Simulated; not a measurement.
## The substitutional impurity I_S in CdS (P6_3mc) at charge −1

One charge state (−1) of a substitutional impurity in CdS (P6_3mc), run in a cell of 72 host atoms with 1 S taken out and 1 I put in.

Method: plane-wave PAW DFT, r2SCAN; relaxation and single points of a defect supercell at fixed charge in a uniform background.

## Step 1: Set-up

The cell holds 72 atoms: 36 Cd, 35 S and 1 I. Its edges and angles: a = 12.492 Å, b = 12.492 Å, c = 13.535 Å, α = 90.0°, β = 90.0°, γ = 120.0°. It derives from CdS (space group P6_3mc). Nearest the centre at fractional (0.556, 0.444, 0.438): I35 at 0.00 Å, Cd30 at 2.54 Å, Cd62 at 2.54 Å, Cd38 at 2.54 Å, Cd33 at 2.55 Å, S32 at 4.15 Å, S28 at 4.15 Å, S64 at 4.15 Å. The cell carries charge −1.

Structure file:

```xyz
72
Lattice="12.4917 0.0000 0.0000 -6.2458 10.8181 0.0000 0.0000 0.0000 13.5350" Properties=species:S:1:pos:R:3 pbc="T T T"
Cd    2.0819    1.2020    3.3845
Cd    0.0000    2.4040    0.0007
S     2.0819    1.2020    5.9344
S     0.0000    2.4040    2.5506
Cd    2.0819    1.2020   10.1520
Cd    0.0000    2.4040    6.7682
S     2.0819    1.2020   12.7019
S     0.0000    2.4040    9.3181
Cd    0.0000    4.8080    3.3845
Cd   -2.0819    6.0101    0.0007
S     0.0000    4.8080    5.9344
S    -2.0819    6.0101    2.5506
Cd    0.0000    4.8080   10.1520
Cd   -2.0819    6.0101    6.7682
S     0.0000    4.8080   12.7019
S    -2.0819    6.0101    9.3181
Cd   -2.0819    8.4141    3.3845
Cd   -4.1639    9.6161    0.0007
S    -2.0819    8.4141    5.9344
S    -4.1639    9.6161    2.5506
Cd   -2.0819    8.4141   10.1520
Cd   -4.1639    9.6161    6.7682
S    -2.0819    8.4141   12.7019
S    -4.1639    9.6161    9.3181
Cd    6.2458    1.2020    3.3845
Cd    4.1639    2.4040    0.0007
S     6.2458    1.2020    5.9344
S     4.1639    2.4040    2.5506
Cd    6.2458    1.2020   10.1520
Cd    4.1639    2.4040    6.7682
S     6.2458    1.2020   12.7019
S     4.1639    2.4040    9.3181
Cd    4.1639    4.8080    3.3845
Cd    2.0819    6.0101    0.0007
I     4.1639    4.8080    5.9344
S     2.0819    6.0101    2.5506
Cd    4.1639    4.8080   10.1520
Cd    2.0819    6.0101    6.7682
S     4.1639    4.8080   12.7019
S     2.0819    6.0101    9.3181
Cd    2.0819    8.4141    3.3845
Cd    0.0000    9.6161    0.0007
S     2.0819    8.4141    5.9344
S     0.0000    9.6161    2.5506
Cd    2.0819    8.4141   10.1520
Cd    0.0000    9.6161    6.7682
S     2.0819    8.4141   12.7019
S     0.0000    9.6161    9.3181
Cd   10.4097    1.2020    3.3845
Cd    8.3278    2.4040    0.0007
S    10.4097    1.2020    5.9344
S     8.3278    2.4040    2.5506
Cd   10.4097    1.2020   10.1520
Cd    8.3278    2.4040    6.7682
S    10.4097    1.2020   12.7019
S     8.3278    2.4040    9.3181
Cd    8.3278    4.8080    3.3845
Cd    6.2458    6.0101    0.0007
S     8.3278    4.8080    5.9344
S     6.2458    6.0101    2.5506
Cd    8.3278    4.8080   10.1520
Cd    6.2458    6.0101    6.7682
S     8.3278    4.8080   12.7019
S     6.2458    6.0101    9.3181
Cd    6.2458    8.4141    3.3845
Cd    4.1639    9.6161    0.0007
S     6.2458    8.4141    5.9344
S     4.1639    9.6161    2.5506
Cd    6.2458    8.4141   10.1520
Cd    4.1639    9.6161    6.7682
S     6.2458    8.4141   12.7019
S     4.1639    9.6161    9.3181
```

The host's dielectric constants go in as inputs: (6.29, 6.29, 6.38) for the electrons alone, (9.82, 9.82, 10.49) with the ions, computed on the host (DFPT, PBEsol, on the r2SCAN cell), and a cell off the functional's own equilibrium shifts the ionic part.

The cell's shortest repeat is 12.5 Å.

## Step 2: Relaxation, r2SCAN

Each atom starts 0.05 Å or so off its site in a random direction: a symmetric start keeps its symmetry, and would miss off-centre moves and Jahn–Teller distortions. Forces are taken at one point at (¼, ¼, ¼). The cell holds 1 electron more than the neutral one, with a uniform background that keeps it neutral on the whole.

Contents of qm1.relax/input.yaml:

```yaml
crystal:
  lattice:
    - [4.16389271, -3.0e-08, 0.0]
    - [-2.08194633, 3.60603688, 0.0]
    - [0.0, 0.0, 6.76750797]
  atoms:
    - { symbol: Cd, position: [0.66666667, 0.33333333, 0.50010522] }
    - { symbol: Cd, position: [0.33333333, 0.66666667, 0.00010522] }
    - { symbol: S, position: [0.66666667, 0.33333333, 0.87689478] }
    - { symbol: S, position: [0.33333333, 0.66666667, 0.37689478] }
  supercell: [3, 3, 2]
  defects: [{ substitution: { at: 34, symbol: I } }]
total_charge: -1
basis:
  ecutwfc: 500
  xc_grid: 2
hamiltonian:
  xc: r2scan
  pseudopotentials: { kind: paw, paw: { folder: soft_1 } }
kpoints:
  mp_grid: { grid: [1, 1, 1], shift: [0.25, 0.25, 0.25] }
scf:
  occupations: { method: fixed }
  max_iter: 60
output:
  forces: true
  charged_corrections: { epsilon: [6.29, 6.29, 6.38], static_epsilon: [9.82, 9.82, 10.49] }
relax:
  f_tol: 0.02
  max_steps: 80
  random_displacement: { amplitude: 0.05, seed: 8709 }
checkpoint:
  write: "../qm1.relax.run"
  compress: false
  write_wavefunctions: true
  write_every: 100000
```

Launch:

```sh
$ dft run input.yaml --threads 32 --pin off --max-ram 56524MiB --backend cuda --events-out ev --progress --plain --runs-dir out --max-vram 78GiB
```

Numbers of over 12 decimals in the logs are rounded to 6 here.

The program printed:

```text
[... repeated set-up lines and file paths are left out, and long positions are rounded to six places ...]
Engine: dft, aarch64-unknown-linux-gnu
Pseudopotentials: kind: paw
Pseudopotential: Cd, paw, valence charge 20, recommended cutoff 500 eV (meta_gga), soft_1/Cd.paw
Pseudopotential: S, paw, valence charge 6, recommended cutoff 500 eV (meta_gga), soft_1/S.paw
Pseudopotential: I, paw, valence charge 17, recommended cutoff 500 eV (meta_gga), soft_1/I.paw
Functional definition: r2SCAN
  parameter k0 = 0.174
  parameter k1 = 0.065
  parameter a1 = 4.9479
  exchange = r2scan_x(k0 = k0, k1 = k1, a1 = a1)
  correlation = r2scan_c
[...]
Crystal: 72 atoms, lattice volume = 1829.073 Å³
Basis set: ecut = 500 eV, 46549 PW (Γ), exchange–correlation on 192×192×200 points (8 copies of the dense FFT grid, shifted against one another)
Bands: 569, of which v1, the nominal top of the filled ones, is band 474 counted from 1 (473 counted from 0)
Symmetry: 1 space group operations
k-points: 1
Non-local potential: Cd, projectors of the file, l = 0: 3, l = 1: 2, l = 2: 2, l = 3: 1
Non-local potential: S, projectors of the file, l = 0: 2, l = 1: 2, l = 2: 1
Non-local potential: I, projectors of the file, l = 0: 2, l = 1: 2, l = 2: 2, l = 3: 1
PAW form: soft (Blöchl's): semilocal exchange-correlation on the pseudo side does not see the compensation charge
PAW frozen core: Cd, regenerated for the run's functional (the file was generated under x = pbe(κ = 0.804, μ = 0.219515), c = pbe(β = 0.066725))
PAW frozen core: S, regenerated for the run's functional (the file was generated under x = pbe(κ = 0.804, μ = 0.219515), c = pbe(β = 0.066725))
PAW frozen core: I, regenerated for the run's functional (the file was generated under x = pbe(κ = 0.804, μ = 0.219515), c = pbe(β = 0.066725))
PAW one-centre angular grid: Cd, 590 points (default); XC on 160 Gauss nodes
PAW one-centre angular grid: S, 302 points (default); XC on 160 Gauss nodes
PAW one-centre angular grid: I, 590 points (default); XC on 160 Gauss nodes
Initial density: superposition of atomic densities (chi_scale 0.1, normalization cell, long waves kept (reshape's long-wave potential 0.22 eV rms))
Initial wavefunctions: pseudopotential atomic-orbital guess
[...]
Functional: x = r2scan, c = r2scan; τ floored in thin density (d = 2e-4 eV/Å³)
SCF iter   1: F=—  HF=-336938.270561 eV  |F-HF|=—  |Δ(HF+E_count)|=         —  Δρ=3.16e-2  dr2=3.17e1  dr2_τ=6.28e-1  ethr=3.10e-3  ⟨swp⟩=6.0  Hψ=1636  notcnv=0  defer=93
preconditioner: auto → Resta (q_TF=auto, 2.445 Å⁻¹)  ε∞=4.3  [insulator: Δε(μ)=0.538 eV  Ē_g=12.213 eV  n_scr=442 (ndim 8)  ℏωp=22.1 eV  f_vac=0.079  ε∞_Penn≈4.3]
SCF iter   2: F=—  HF=-336933.726528 eV  |F-HF|=—  |Δ(HF+E_count)|=    4.54e0  Δρ=1.61e-2  dr2=6.68e0  dr2_τ=2.88e-1  ethr=3.10e-3  ⟨swp⟩=3.0  Hψ=974  notcnv=0  defer=92
[...]
SCF iter   8: F=-336933.633403 eV  HF=-336933.633408 eV  |F-HF|=4.54e-6  |Δ(HF+E_count)|=   1.14e-5  Δρ=1.81e-5  dr2=6.97e-6  dr2_τ=3.36e-7  ethr=1.05e-9  ⟨swp⟩=6.0  Hψ=2137  notcnv=0
SCF 1 converged in 8 iterations: F = -336933.633403 eV  dr2 = 6.97e-6
  greatest PAW one-centre occupation: 1.002 electrons in one spin orbital (limit 2), on the Cd atom at site 61 (counted from 0), in its partial waves of l = 0
relax step   1: F+E_penalty+E_count = -336933.63340332 eV  Δ(F+E_penalty+E_count) = +0.000e0 eV  max|allowed force component| = 3.274e0 eV/Å  Δτ_max = 0.0000 Å  (8 SCF iters, dr2 threshold 1.00e-5 eV, accepted)
[...]
iter 1 solved again at ethr=3.94e-5 eV; its pass at ethr=3.10e-3 eV (dr2=3.74e-1 eV) is discarded
SCF iter   1: F=—  HF=-336932.416454 eV  |F-HF|=—  |Δ(HF+E_count)|=         —  Δρ=5.56e-3  dr2=3.96e-1  dr2_τ=1.43e1  ethr=3.94e-5  ⟨swp⟩=2.0  Hψ=2357  notcnv=0  defer=93
SCF iter   2: F=—  HF=-336935.470175 eV  |F-HF|=—  |Δ(HF+E_count)|=    3.05e0  Δρ=2.08e-3  dr2=4.43e-2  dr2_τ=9.97e-3  ethr=3.94e-5  ⟨swp⟩=6.0  Hψ=1290  notcnv=0  defer=93
[...]
SCF iter   6: F=-336935.489057 eV  HF=-336935.489057 eV  |F-HF|=3.40e-7  |Δ(HF+E_count)|=   3.43e-5  Δρ=2.53e-5  dr2=1.42e-5  dr2_τ=4.99e-7  ethr=1.05e-8  ⟨swp⟩=3.0  Hψ=2243  notcnv=0
SCF 2 converged in 6 iterations: F = -336935.489057 eV  dr2 = 1.42e-5
[...]
SCF 3 converged in 6 iterations: F = -336936.199371 eV  dr2 = 2.45e-5
[...]
SCF 4 converged in 7 iterations: F = -336936.245837 eV  dr2 = 5.36e-7
[...]
SCF 5 converged in 8 iterations: F = -336936.249877 eV  dr2 = 1.61e-8
[...]
SCF 6 converged in 7 iterations: F = -336936.250917 eV  dr2 = 1.96e-8
[...]
SCF 7 converged in 6 iterations: F = -336936.250993 eV  dr2 = 7.04e-8
[...]
SCF 8 converged in 6 iterations: F = -336936.251127 eV  dr2 = 5.79e-8
[...]
SCF 9 converged in 2 iterations: F = -336936.251127 eV  dr2 = 1.53e-8
[...]
- { symbol: S, position: [0.110921, 0.556230, 0.687580] }
    - { symbol: Cd, position: [0.222447, 0.778150, 0.251048] }
    - { symbol: Cd, position: [0.111938, 0.888476, 0.000808] }
    - { symbol: S, position: [0.222578, 0.778043, 0.439181] }
    - { symbol: S, position: [0.111458, 0.888680, 0.188714] }
    - { symbol: Cd, position: [0.222035, 0.778073, 0.749487] }
    - { symbol: Cd, position: [0.111329, 0.889788, 0.499404] }
    - { symbol: S, position: [0.222280, 0.777852, 0.937596] }
    - { symbol: S, position: [0.111042, 0.889373, 0.687693] }
    - { symbol: Cd, position: [0.556357, 0.110453, 0.248317] }
    - { symbol: Cd, position: [0.442747, 0.219325, -0.003872] }
    - { symbol: S, position: [0.558493, 0.110432, 0.437123] }
    - { symbol: S, position: [0.441626, 0.217292, 0.185479] }
    - { symbol: Cd, position: [0.556585, 0.109270, 0.752341] }
    - { symbol: Cd, position: [0.427788, 0.188694, 0.511646] }
    - { symbol: S, position: [0.556518, 0.110124, 0.939639] }
    - { symbol: S, position: [0.443002, 0.220617, 0.694626] }
    - { symbol: Cd, position: [0.556181, 0.444681, 0.214224] }
    - { symbol: Cd, position: [0.442856, 0.557569, -0.003777] }
    - { symbol: I, position: [0.556640, 0.445380, 0.436523] }
    - { symbol: S, position: [0.441992, 0.558451, 0.185619] }
    - { symbol: Cd, position: [0.555308, 0.444756, 0.752051] }
    - { symbol: Cd, position: [0.426630, 0.573557, 0.511216] }
    - { symbol: S, position: [0.555521, 0.444487, 0.941140] }
    - { symbol: S, position: [0.442970, 0.556611, 0.694088] }
    - { symbol: Cd, position: [0.556578, 0.779754, 0.248248] }
    - { symbol: Cd, position: [0.442937, 0.888467, 0.000710] }
    - { symbol: S, position: [0.558574, 0.782002, 0.437011] }
    - { symbol: S, position: [0.443295, 0.888660, 0.188661] }
    - { symbol: Cd, position: [0.556207, 0.780984, 0.752175] }
    - { symbol: Cd, position: [0.444828, 0.889607, 0.499574] }
    - { symbol: S, position: [0.556486, 0.779866, 0.939520] }
    - { symbol: S, position: [0.443755, 0.889196, 0.687731] }
    - { symbol: Cd, position: [0.888925, 0.111413, 0.250999] }
    - { symbol: Cd, position: [0.778197, 0.221907, 0.000826] }
    - { symbol: S, position: [0.889091, 0.111193, 0.439094] }
    - { symbol: S, position: [0.777833, 0.222114, 0.188847] }
    - { symbol: Cd, position: [0.888647, 0.111279, 0.750768] }
    - { symbol: Cd, position: [0.778956, 0.221749, 0.502687] }
    - { symbol: S, position: [0.888818, 0.111187, 0.938712] }
    - { symbol: S, position: [0.777452, 0.222663, 0.689860] }
    - { symbol: Cd, position: [0.889769, 0.443951, 0.247956] }
    - { symbol: Cd, position: [0.781083, 0.557656, -0.004696] }
    - { symbol: S, position: [0.890528, 0.441914, 0.436745] }
    - { symbol: S, position: [0.783329, 0.558874, 0.184744] }
    - { symbol: Cd, position: [0.891137, 0.443723, 0.752453] }
    - { symbol: Cd, position: [0.814279, 0.573735, 0.512181] }
    - { symbol: S, position: [0.890118, 0.443454, 0.939726] }
    - { symbol: S, position: [0.779220, 0.556712, 0.694687] }
    - { symbol: Cd, position: [0.889750, 0.779790, 0.248156] }
    - { symbol: Cd, position: [0.778175, 0.890331, 0.000700] }
    - { symbol: S, position: [0.890216, 0.781555, 0.436872] }
    - { symbol: S, position: [0.777986, 0.890060, 0.188732] }
    - { symbol: Cd, position: [0.891065, 0.781341, 0.752264] }
    - { symbol: Cd, position: [0.778963, 0.890971, 0.502733] }
    - { symbol: S, position: [0.890237, 0.780272, 0.939556] }
    - { symbol: S, position: [0.777262, 0.889080, 0.689910] }
```

It took 12 s on 1 × NVIDIA GB200 with 32 threads of Arm Neoverse V2, shared host; peak memory 2.9 GiB; 36 s of CPU time.

The steps of the relaxation:

| step | energy less that of the first step (eV) | largest force component (eV/Å) |
| --- | --- | --- |
| 1 | 0.0000 | 3.2736 |
| 2 | -1.8557 | 1.1905 |
| 3 | -2.5660 | 0.2708 |
| 4 | -2.6124 | 0.0776 |
| 5 | -2.6165 | 0.0341 |
| 6 | -2.6175 | 0.0259 |
| 7 | -2.6176 | 0.0250 |
| 8 | -2.6177 | 0.0052 |

The atoms that moved most (Å, from the sites as typed, ahead of the random displacement, the mean shift of all atoms taken out):

| atom | dx | dy | dz | length |
| --- | --- | --- | --- | --- |
| Cd33 | 0.008 | -0.001 | -0.488 | 0.488 |
| Cd62 | 0.344 | 0.193 | 0.161 | 0.426 |
| Cd38 | -0.333 | 0.191 | 0.148 | 0.412 |
| Cd30 | 0.003 | -0.366 | 0.154 | 0.397 |
| S32 | -0.006 | -0.021 | 0.081 | 0.083 |
| S64 | 0.012 | 0.009 | 0.081 | 0.083 |
| S60 | 0.050 | 0.032 | -0.053 | 0.080 |
| S40 | -0.023 | 0.008 | 0.073 | 0.077 |

The largest force component ends at 0.0052 eV/Å, within the tolerance of 0.02 eV/Å. The energy fell by 2.62 eV, counted from the randomly displaced start.

Neighbours of I35 at the end:

| atom | distance (Å) |
| --- | --- |
| Cd30 | 2.957 |
| Cd62 | 2.969 |
| Cd38 | 2.970 |
| Cd33 | 3.009 |
| S67 | 4.183 |
| S59 | 4.193 |
| S43 | 4.193 |
| S36 | 4.195 |
| S27 | 4.196 |
| S3 | 4.197 |
| S60 | 4.198 |
| S28 | 4.199 |
| S11 | 4.202 |
| S64 | 4.244 |
| S40 | 4.251 |

(Part 1 of 2 ends here.)

[Logs are printed without paths, hosts, clocks, repeated set-up lines and the standing remarks that a program may print on its own settings, such as how far it seeks lower states.]

[Hosts, paths, dates, database ids (printed as entryN), source tags and the programs' standing remarks are cut or masked in the printed files.]

[A defect's name tells the site on which it was built; relaxed atoms can leave that site.]

[For some hosts the program warned that the k-mesh of the response run may be too coarse for force constants and the static dielectric constant; such warnings are not shown here.]
